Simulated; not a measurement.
# Collinear magnetic orders of MnNiGe

Does MnNiGe prefer parallel or opposed moments?

Main program and level: unnamed code; LDA; plane-wave spin-polarised DFT, collinear, default PAW files, self-consistent single point.

### Step 1. The structure

Symmetry: P6_3/mmc, No. 194, hexagonal system. Conventional cell: a = 4.037 Å, b = 4.037 Å, c = 5.390 Å, α = 90.00°, β = 90.00°, γ = 120.00°. Nearest to Mn lie 6 Ge at 2.69 Å and 6 Ni at 2.69 Å and 2 Mn at 2.70 Å. Nearest to Ni lie 5 Ge at 2.33 to 2.70 Å and 6 Mn at 2.69 Å. Nearest to Ge lie 5 Ni at 2.33 to 2.70 Å and 6 Mn at 2.69 Å. Farther neighbours are not listed.

As a file:

```cif
data_structure
_symmetry_space_group_name_H-M 'P 1'
_symmetry_Int_Tables_number 1
_cell_length_a 4.0365
_cell_length_b 4.0365
_cell_length_c 5.3904
_cell_angle_alpha 90.000
_cell_angle_beta 90.000
_cell_angle_gamma 120.000
_cell_volume 76.06
loop_
_atom_site_label
_atom_site_type_symbol
_atom_site_fract_x
_atom_site_fract_y
_atom_site_fract_z
_atom_site_occupancy
Mn1 Mn 0.00000 0.00000 0.50000 1
Mn2 Mn 0.00000 0.00000 0.00000 1
Ni3 Ni 0.33333 0.66667 0.75000 1
Ni4 Ni 0.66667 0.33333 0.25000 1
Ge5 Ge 0.66667 0.33333 0.75000 1
Ge6 Ge 0.33333 0.66667 0.25000 1
```

### Step 2. Start 1: ferro ++++

A self-consistent run from these starting moments shows which magnetic state they lead to.

All moments start parallel, the simplest order.

The input, input.yaml:

```yaml
crystal:
  lattice:
    - [4.0365202389, 0.0, 0.0]
    - [-2.0182601194, 3.4957290698, 0.0]
    - [0.0, 0.0, 5.3904106]
  atoms:
    - { symbol: Mn, position: [0.0, 0.0, 0.5], spin: 3.5 }
    - { symbol: Mn, position: [0.0, 0.0, 0.0], spin: 3.5 }
    - { symbol: Ni, position: [0.33333333, 0.66666667, 0.75], spin: 1.0 }
    - { symbol: Ni, position: [0.66666667, 0.33333333, 0.25], spin: 1.0 }
    - { symbol: Ge, position: [0.66666667, 0.33333333, 0.75] }
    - { symbol: Ge, position: [0.33333333, 0.66666667, 0.25] }
magnetization:
  spin_polarized: true
kpoints:
  mp_grid: { grid: [10, 10, 6] }
hamiltonian:
  xc: lda
scf:
  occupations: { method: fermi_dirac, width: 0.1 }
  lower_state_search: "off"
checkpoint:
  write: ground.run
  compress: false
  write_wavefunctions: false
  write_every: 100000
```

The run is started by

```console
$ dft run input.yaml --threads 4 --pin off --max-ram 8192MiB --backend cpu --events-out ev --progress --plain --runs-dir out
```

Numbers of over 12 decimals in the logs are rounded to 6 here.

The log of the run:

```text
Engine: dft, aarch64-unknown-linux-gnu
Pseudopotentials: kind: paw
Pseudopotential: Mn, paw, valence charge 15, recommended cutoff 420 eV (normal), Mn.paw
Pseudopotential: Ni, paw, valence charge 18, recommended cutoff 420 eV (normal), Ni.paw
Pseudopotential: Ge, paw, valence charge 14, recommended cutoff 420 eV (normal), Ge.paw
Functional definition: SPW92
  exchange = slater_x
  correlation = pw_c
Crystal: 6 atoms, lattice volume = 76.062 Å³
Basis set: ecut = 420 eV, 1483 PW (Γ)
Bands: 62, of which v1, the nominal top of the filled ones, is band 47 counted from 1 (46 counted from 0)
Symmetry: 24 space group operations
Space group: P63/mmc (ITA 194), of the structure as read, at distance tolerance 4.2e-5 Å
Magnetic group: BNS 194.263 (UNI 1493), of the structure as read, at distance tolerance 4.2e-5 Å
k-points: 56 of 600
Non-local potential: Mn, projectors of the file, l = 0: 3, l = 1: 2, l = 2: 3, l = 3: 1
Non-local potential: Ni, projectors of the file, l = 0: 3, l = 1: 2, l = 2: 3, l = 3: 1
Non-local potential: Ge, projectors of the file, l = 0: 2, l = 1: 2, l = 2: 3, l = 3: 1
PAW form: soft (Blöchl's): semilocal exchange-correlation on the pseudo side does not see the compensation charge
PAW frozen core: Mn, regenerated for the run's functional, and the local potential with it (the file was generated under x = pbe(κ = 0.804, μ = 0.219515), c = pbe(β = 0.066725))
PAW frozen core: Ni, regenerated for the run's functional, and the local potential with it (the file was generated under x = pbe(κ = 0.804, μ = 0.219515), c = pbe(β = 0.066725))
PAW frozen core: Ge, regenerated for the run's functional, and the local potential with it (the file was generated under x = pbe(κ = 0.804, μ = 0.219515), c = pbe(β = 0.066725))
PAW one-centre angular grid: Mn, 590 points (default); XC on 64 Gauss nodes
PAW one-centre angular grid: Ni, 590 points (default); XC on 64 Gauss nodes
PAW one-centre angular grid: Ge, 590 points (default); XC on 64 Gauss nodes
Initial density: superposition of atomic densities (chi_scale 0.1, normalization cell)
Starting moments: Σ|m| = 9 μB on 4 of 6 sites
Initial wavefunctions: pseudopotential atomic-orbital guess
Functional: x = slater, c = lda
SCF iter   1: F=—  HF=-27662.335039 eV  |F-HF|=—  |Δ(HF+E_count)|=         —  Δρ=1.06e-1 (↑3.97e-2 ↓1.06e-1)  dr2=8.88e0  dr2_m=2.34e0  M=6.323 μB ∫|m|=6.887 μB  β_m=0.30  ethr=3.10e-3  ⟨swp⟩=5.6  Hψ=21928  notcnv=0  defer=76
preconditioner: auto → Kerker (q_TF=auto, 2.826 Å⁻¹)  [metal: Δε(μ)=0.008 eV  Ē_g=14.819 eV  σ=0.100 eV  W_gap=0.02  n_scr=22 (ndim 8)  ℏωp=33.5 eV  f_vac=0.000  D(μ)=4.22/eV (n_scr^D=40)]
spin=Collinear: Kerker preconditioning applied to the charge; magnetization (m = ρ↑ − ρ↓) channel mixes plain (no charge-response kernel on spin).
SCF iter   2: F=—  HF=-27662.077660 eV  |F-HF|=—  |Δ(HF+E_count)|=   2.57e-1  Δρ=5.78e-2 (↑5.78e-2 ↓4.35e-2)  dr2=3.80e0  dr2_m=6.82e-1  M=6.403 μB ∫|m|=6.905 μB  β_m=0.30  ethr=3.10e-3  ⟨swp⟩=2.9  Hψ=11571  notcnv=0  defer=428
SCF iter   3: F=—  HF=-27661.906347 eV  |F-HF|=—  |Δ(HF+E_count)|=   1.71e-1  Δρ=4.77e-2 (↑2.78e-2 ↓4.77e-2)  dr2=1.64e0  dr2_m=7.55e-1  M=6.113 μB ∫|m|=6.725 μB  β_m=0.30  ethr=3.10e-3  ⟨swp⟩=2.2  Hψ=9778  notcnv=0  defer=415
SCF iter   4: F=—  HF=-27661.685330 eV  |F-HF|=—  |Δ(HF+E_count)|=   2.21e-1  Δρ=2.68e-2 (↑2.68e-2 ↓2.01e-2)  dr2=1.46e-1  dr2_m=3.48e-1  M=6.083 μB ∫|m|=6.685 μB  β_m=0.30  ethr=1.75e-3  ⟨swp⟩=2.0  Hψ=8739  notcnv=0  defer=406
SCF iter   5: F=—  HF=-27661.698481 eV  |F-HF|=—  |Δ(HF+E_count)|=   1.32e-2  Δρ=2.22e-2 (↑2.22e-2 ↓1.47e-2)  dr2=8.32e-2  dr2_m=2.21e-1  M=6.001 μB ∫|m|=6.618 μB  β_m=0.30  ethr=1.56e-4  ⟨swp⟩=2.0  Hψ=10840  notcnv=0  defer=389
SCF iter   6: F=—  HF=-27661.723523 eV  |F-HF|=—  |Δ(HF+E_count)|=   2.50e-2  Δρ=1.63e-2 (↑1.63e-2 ↓1.37e-2)  dr2=8.41e-3  dr2_m=1.55e-1  M=5.916 μB ∫|m|=6.549 μB  β_m=0.30  ethr=8.86e-5  ⟨swp⟩=2.1  Hψ=8884  notcnv=0  defer=389
SCF iter   7: F=—  HF=-27661.736116 eV  |F-HF|=—  |Δ(HF+E_count)|=   1.26e-2  Δρ=1.25e-2 (↑1.25e-2 ↓1.21e-2)  dr2=1.08e-3  dr2_m=1.05e-1  M=5.851 μB ∫|m|=6.493 μB  β_m=0.30  ethr=8.95e-6  ⟨swp⟩=2.0  Hψ=8683  notcnv=0  defer=389
SCF iter   8: F=—  HF=-27661.745398 eV  |F-HF|=—  |Δ(HF+E_count)|=   9.28e-3  Δρ=1.05e-2 (↑9.89e-3 ↓1.05e-2)  dr2=8.78e-4  dr2_m=7.23e-2  M=5.796 μB ∫|m|=6.443 μB  β_m=0.30  ethr=1.15e-6  ⟨swp⟩=2.0  Hψ=11051  notcnv=0  defer=389
SCF iter   9: F=—  HF=-27661.751579 eV  |F-HF|=—  |Δ(HF+E_count)|=   6.18e-3  Δρ=8.49e-3 (↑8.17e-3 ↓8.49e-3)  dr2=1.42e-4  dr2_m=4.83e-2  M=5.752 μB ∫|m|=6.401 μB  β_m=0.30  ethr=9.34e-7  ⟨swp⟩=2.0  Hψ=11520  notcnv=0  defer=389
Mixer restart at iter 9: flushing history
spin-set hold released at iteration 9 (site moments contracting): the magnetisation degrees of freedom join the quasi-Newton model from the next iteration; the mixer history was flushed
[...]
SCF iter  11: F=—  HF=-27661.766471 eV  |F-HF|=—  |Δ(HF+E_count)|=   1.11e-2  Δρ=5.32e-3 (↑5.32e-3 ↓4.86e-3)  dr2=5.91e-2  dr2_m=2.86e-3  M=5.585 μB ∫|m|=6.226 μB  β_m=0.42  ethr=1.51e-7  ⟨swp⟩=3.0  Hψ=14003  notcnv=0  defer=389
SCF iter  12: F=—  HF=-27661.763482 eV  |F-HF|=—  |Δ(HF+E_count)|=   2.99e-3  Δρ=8.95e-4 (↑8.49e-4 ↓8.95e-4)  dr2=1.68e-4  dr2_m=4.73e-4  M=5.522 μB ∫|m|=6.166 μB  β_m=0.70  ethr=1.51e-7  ⟨swp⟩=3.0  Hψ=13752  notcnv=0  defer=389
SCF iter  13: F=—  HF=-27661.763779 eV  |F-HF|=—  |Δ(HF+E_count)|=   2.97e-4  Δρ=8.88e-4 (↑6.48e-4 ↓8.88e-4)  dr2=7.45e-4  dr2_m=2.04e-4  M=5.514 μB ∫|m|=6.150 μB  β_m=0.85  ethr=1.51e-7  ⟨swp⟩=2.0  Hψ=12180  notcnv=0  defer=386
SCF iter  14: F=—  HF=-27661.763938 eV  |F-HF|=—  |Δ(HF+E_count)|=   1.60e-4  Δρ=7.84e-4 (↑7.84e-4 ↓6.44e-4)  dr2=9.46e-4  dr2_m=6.54e-6  M=5.506 μB ∫|m|=6.139 μB  β_m=0.66  ethr=1.51e-7  ⟨swp⟩=2.0  Hψ=12095  notcnv=0  defer=386
SCF iter  15: F=—  HF=-27661.763793 eV  |F-HF|=—  |Δ(HF+E_count)|=   1.45e-4  Δρ=2.79e-4 (↑2.79e-4 ↓1.62e-4)  dr2=8.98e-5  dr2_m=6.09e-6  M=5.503 μB ∫|m|=6.135 μB  β_m=0.83  ethr=1.51e-7  ⟨swp⟩=2.0  Hψ=11617  notcnv=0  defer=381
SCF iter  16: F=—  HF=-27661.763788 eV  |F-HF|=—  |Δ(HF+E_count)|=   5.32e-6  Δρ=3.54e-5 (↑1.75e-5 ↓3.54e-5)  dr2=1.96e-6  dr2_m=1.14e-7  M=5.501 μB ∫|m|=6.132 μB  β_m=0.91  ethr=9.55e-8  ⟨swp⟩=1.5  Hψ=7154  notcnv=0  defer=381
SCF iter  17: F=—  HF=-27661.763788 eV  |F-HF|=—  |Δ(HF+E_count)|=   2.59e-7  Δρ=4.95e-5 (↑3.79e-5 ↓4.95e-5)  dr2=4.86e-6  dr2_m=3.24e-8  M=5.501 μB ∫|m|=6.132 μB  β_m=0.91  ethr=2.08e-9  ⟨swp⟩=1.9  Hψ=7706  notcnv=0  defer=381
iter 18 met the thresholds in force, and the SCF goes on: an eigenvalue changes by 1.08 meV, over its tolerance of 0.50 meV (output.eigenvalues, Limitations)
SCF iter  18: F=-27661.763788 eV  HF=-27661.763788 eV  |F-HF|=6.17e-8  |Δ(HF+E_count)|=   3.05e-7  Δρ=5.55e-6 (↑3.96e-6 ↓5.55e-6)  dr2=5.09e-8  dr2_m=5.40e-10  M=5.501 μB ∫|m|=6.132 μB  β_m=0.76  ethr=1.06e-10  ⟨swp⟩=2.0  Hψ=19220  notcnv=0
SCF iter  19: F=-27661.763788 eV  HF=-27661.763788 eV  |F-HF|=5.93e-10  |Δ(HF+E_count)|=   5.59e-9  Δρ=6.34e-7 (↑6.34e-7 ↓5.68e-7)  dr2=6.99e-10  dr2_m=5.03e-11  M=5.501 μB ∫|m|=6.132 μB  ethr=5.41e-11  ⟨swp⟩=1.2  Hψ=15166  notcnv=0
SCF 1 converged in 19 iterations: F = -27661.763788 eV  dr2 = 6.99e-10
  greatest PAW one-centre occupation: 1.002 electrons in one spin orbital (limit 2), on the Mn atom at site 1 (counted from 0), in its partial waves of l = 1
SCF converged after 19 iterations
an eigenvalue changed by more than its tolerance at an iteration that met the thresholds in force, so the SCF went on 1 time: the last check found none over its tolerance
Magnetization: 5.5006 μB (49.7503 up, 44.2497 down)
Absolute magnetization: 6.1339 μB (∫|ρ↑−ρ↓|, with the PAW one-centre terms)
Spin contamination: 0.2893 ħ² per cell (⟨S²⟩ above its minimum at these occupations)
Per-site moments (μB) at R_I (Å): [(2.687446, 1.110476), (2.687446, 1.110476), (0.115632, 0.961325), (0.115632, 0.961325), (-0.058062, 0.961325), (-0.058062, 0.961325)]
Free energy (F): -27661.763788 eV
Harris-Foulkes:  -27661.763788 eV  (|F-HF|=5.93e-10)
Internal energy: -27661.618918 eV  (E = F + TS)
E sigma→0 (E₀):  -27661.691353 eV
Entropy (-TS):   -0.144870 eV (-24.145 meV/atom)
Fermi energy:    16.507376 eV
--- Per-component energies (eV) ---
  E_band       = -1134.174202
  E_kinetic    = 1409.873910
  E_local      = -14744.214538  (includes V_loc(G=0)·N_el)
  E_nonlocal   = 2625.095915
  E_hartree    = 6261.499313
  E_xc         = -547.730156
  E_vxc        = -643.093066  (∫ρ·V_xc dr)
  E_paw        = -9506.365411  (= ΣΔE_a)
  E_vpaw       = -2304.834967  (= ΣTr[D̂ρ^β])
  E_aug_tail   = 0.001312  (compensation charges beyond the density's cutoff)
  E_ewald      = -13165.232063
  E_core_change = 5.452799  (= ΣΔE_core)
  E_smearing   = -0.144870  (= −TS)
  E_closure    = 0.000000  (closes the sum)
  Σ components = -27661.763788   (vs F -27661.763788, Δ=0.00e0)
```

Run time: 14 s. Hardware: 4 threads of Arm Neoverse V2, shared host; peak memory 0.72 GiB; 53 s of CPU time.

Site moment by atom:

```csv
atom,site moment (μB)
Mn1,2.69
Mn2,2.69
Ni3,0.12
Ni4,0.12
Ge5,-0.06
Ge6,-0.06
```

The run ends ferromagnetic, with moments up to 2.69 μB; some typed moments fell under 0.15 μB.

### Step 3. Run 2 (antiferro +−+−)

Opposed moments come next; the k mesh has the same density, so that energies compare.

input.yaml, the sections that differ from step 2:

```yaml
crystal:
  lattice:
    - [4.0365202389, 0.0, 0.0]
    - [-2.0182601194, 3.4957290698, 0.0]
    - [0.0, 0.0, 5.3904106]
  atoms:
    - { symbol: Mn, position: [0.0, 0.0, 0.5], spin: 3.5 }
    - { symbol: Mn, position: [0.0, 0.0, 0.0], spin: -3.5 }
    - { symbol: Ni, position: [0.33333333, 0.66666667, 0.75], spin: 1.0 }
    - { symbol: Ni, position: [0.66666667, 0.33333333, 0.25], spin: -1.0 }
    - { symbol: Ge, position: [0.66666667, 0.33333333, 0.75] }
    - { symbol: Ge, position: [0.33333333, 0.66666667, 0.25] }
# magnetization, kpoints, hamiltonian, scf, checkpoint: as in step 2
```

The log of the run:

```text
[...]
Crystal: 6 atoms, lattice volume = 76.062 Å³
Basis set: ecut = 420 eV, 1483 PW (Γ)
Bands: 62, of which v1, the nominal top of the filled ones, is band 47 counted from 1 (46 counted from 0)
Symmetry: 6 space group operations
[...]
k-points: 72 of 600 (time reversal used)
[...]
Starting moments: Σ|m| = 9 μB on 4 of 6 sites
Starting magnetic order: altermagnet, g-wave, bulk spin-momentum locking; spin-degenerate planes through Γ normal to [0 0 1], [1 -1 0], [1 2 0], [2 1 0] of the run's lattice
[...]
SCF iter   1: F=—  HF=-27662.348036 eV  |F-HF|=—  |Δ(HF+E_count)|=         —  Δρ=8.71e-2 (↑8.71e-2 ↓8.71e-2)  dr2=1.09e1  dr2_m=2.67e0  M=-0.000 μB ∫|m|=6.853 μB  β_m=0.30  ethr=3.10e-3  ⟨swp⟩=4.9  Hψ=27995  notcnv=0  defer=213
[...]
SCF iter  21: F=-27661.631941 eV  HF=-27661.631941 eV  |F-HF|=7.22e-8  |Δ(HF+E_count)|=   8.25e-8  Δρ=6.13e-6 (↑6.13e-6 ↓5.76e-6)  dr2=7.41e-8  dr2_m=2.71e-9  M=-0.000 μB ∫|m|=6.144 μB  ethr=1.06e-10  ⟨swp⟩=2.0  Hψ=20355  notcnv=0
SCF 1 converged in 21 iterations: F = -27661.631941 eV  dr2 = 7.41e-8
[...]
SCF converged after 21 iterations
Magnetization: -0.0000 μB (47.0000 up, 47.0000 down)
Absolute magnetization: 6.1789 μB (∫|ρ↑−ρ↓|, with the PAW one-centre terms)
[...]
Per-site moments (μB) at R_I (Å): [(2.815423, 1.110476), (-2.815435, 1.110476), (-5.225865568778006e-6, 0.961325), (-1.7222730711104528e-7, 0.961325), (-1.6460735080248014e-7, 0.961325), (-2.484581898536586e-7, 0.961325)]
Free energy (F): -27661.631941 eV
[...]
Internal energy: -27661.443377 eV  (E = F + TS)
E sigma→0 (E₀):  -27661.537659 eV
Entropy (-TS):   -0.188564 eV (-31.427 meV/atom)
Fermi energy:    16.578470 eV
[...]
```

Wall time 30 s (4 threads); peak memory 0.8 GiB; 2 min of CPU time.

Site moment by atom:

```csv
atom,site moment (μB)
Mn1,2.82
Mn2,-2.82
Ni3,0.00
Ni4,0.00
Ge5,0.00
Ge6,0.00
```

The run ends antiferromagnetic, with moments up to 2.82 μB; some typed moments fell under 0.15 μB, 22.0 meV an atom above the first run in free energy.

### Step 4. Order 3, typed as antiferro q=(0,1/2,1/2) +−+−+−+−

Wavevectors q are in fractions of the reciprocal vectors of the first cell as typed.

The cell is doubled to 12 atoms to hold this order.

The input, input.yaml:

```yaml
crystal:
  lattice:
    - [4.0365202389, 0.0, 0.0]
    - [-4.0365202388, 6.9914581396, 0.0]
    - [-2.0182601194, 3.4957290698, 5.3904106]
  atoms:
    - { symbol: Mn, position: [0.0, 0.75, 0.5], spin: 3.5 }
    - { symbol: Mn, position: [0.0, 0.25, 0.5], spin: -3.5 }
    - { symbol: Mn, position: [0.0, 0.0, 0.0], spin: 3.5 }
    - { symbol: Mn, position: [0.0, 0.5, 0.0], spin: -3.5 }
    - { symbol: Ni, position: [0.33333333, 0.958333335, 0.75], spin: 1.0 }
    - { symbol: Ni, position: [0.33333333, 0.458333335, 0.75], spin: -1.0 }
    - { symbol: Ni, position: [0.66666667, 0.041666665, 0.25], spin: 1.0 }
    - { symbol: Ni, position: [0.66666667, 0.541666665, 0.25], spin: -1.0 }
    - { symbol: Ge, position: [0.66666667, 0.791666665, 0.75] }
    - { symbol: Ge, position: [0.66666667, 0.291666665, 0.75] }
    - { symbol: Ge, position: [0.33333333, 0.208333335, 0.25] }
    - { symbol: Ge, position: [0.33333333, 0.708333335, 0.25] }
magnetization:
  spin_polarized: true
kpoints:
  mp_grid: { grid: [9, 9, 9] }
hamiltonian:
  xc: lda
scf:
  occupations: { method: fermi_dirac, width: 0.1 }
  lower_state_search: "off"
checkpoint:
  write: ground.run
  compress: false
  write_wavefunctions: false
  write_every: 100000
```

The log of the run:

```text
[...]
Crystal: 12 atoms, lattice volume = 152.124 Å³
Basis set: ecut = 420 eV, 2959 PW (Γ)
Bands: 124, of which v1, the nominal top of the filled ones, is band 94 counted from 1 (93 counted from 0)
Symmetry: 2 space group operations
[...]
k-points: 205 of 729 (time reversal used)
[...]
Starting moments: Σ|m| = 18 μB on 8 of 12 sites
[...]
Free energy (F): -55323.274544 eV
[...]
Internal energy: -55322.943854 eV  (E = F + TS)
E sigma→0 (E₀):  -55323.109199 eV
Entropy (-TS):   -0.330690 eV (-27.557 meV/atom)
Fermi energy:    16.531121 eV
[...]
[key lines of the parts left out:]
SCF converged after 23 iterations
Magnetization: 0.0000 μB (94.0000 up, 94.0000 down)
```

It took 3.5 min on 4 threads; peak memory 3.9 GiB; 14 min of CPU time.

Site moment by atom:

```csv
atom,site moment (μB)
Mn1,2.76
Mn2,-2.76
Mn3,2.76
Mn4,-2.76
Ni5,0.00
Ni6,0.00
Ni7,0.01
Ni8,-0.01
Ge9,0.00
Ge10,0.00
Ge11,0.01
Ge12,-0.01
```

The run ends antiferromagnetic, with moments up to 2.76 μB; some typed moments fell under 0.15 μB, 21.1 meV an atom above the first run in free energy.

[end of part 1 of 2]

[Logs and program files are shortened in this print: banners, set-up blocks, solver, clock and traceback lines can be left out without a mark of their own.]

[Logs are printed without paths, hosts, clocks, repeated set-up lines and the standing remarks that a program may print on its own settings, such as how far it seeks lower states.]

[Hosts, paths, dates, database ids (printed as entryN), source tags and the programs' standing remarks are cut or masked in the printed files.]

[Where a cell is said to come from a database of computed structures, the database is the Materials Project.]
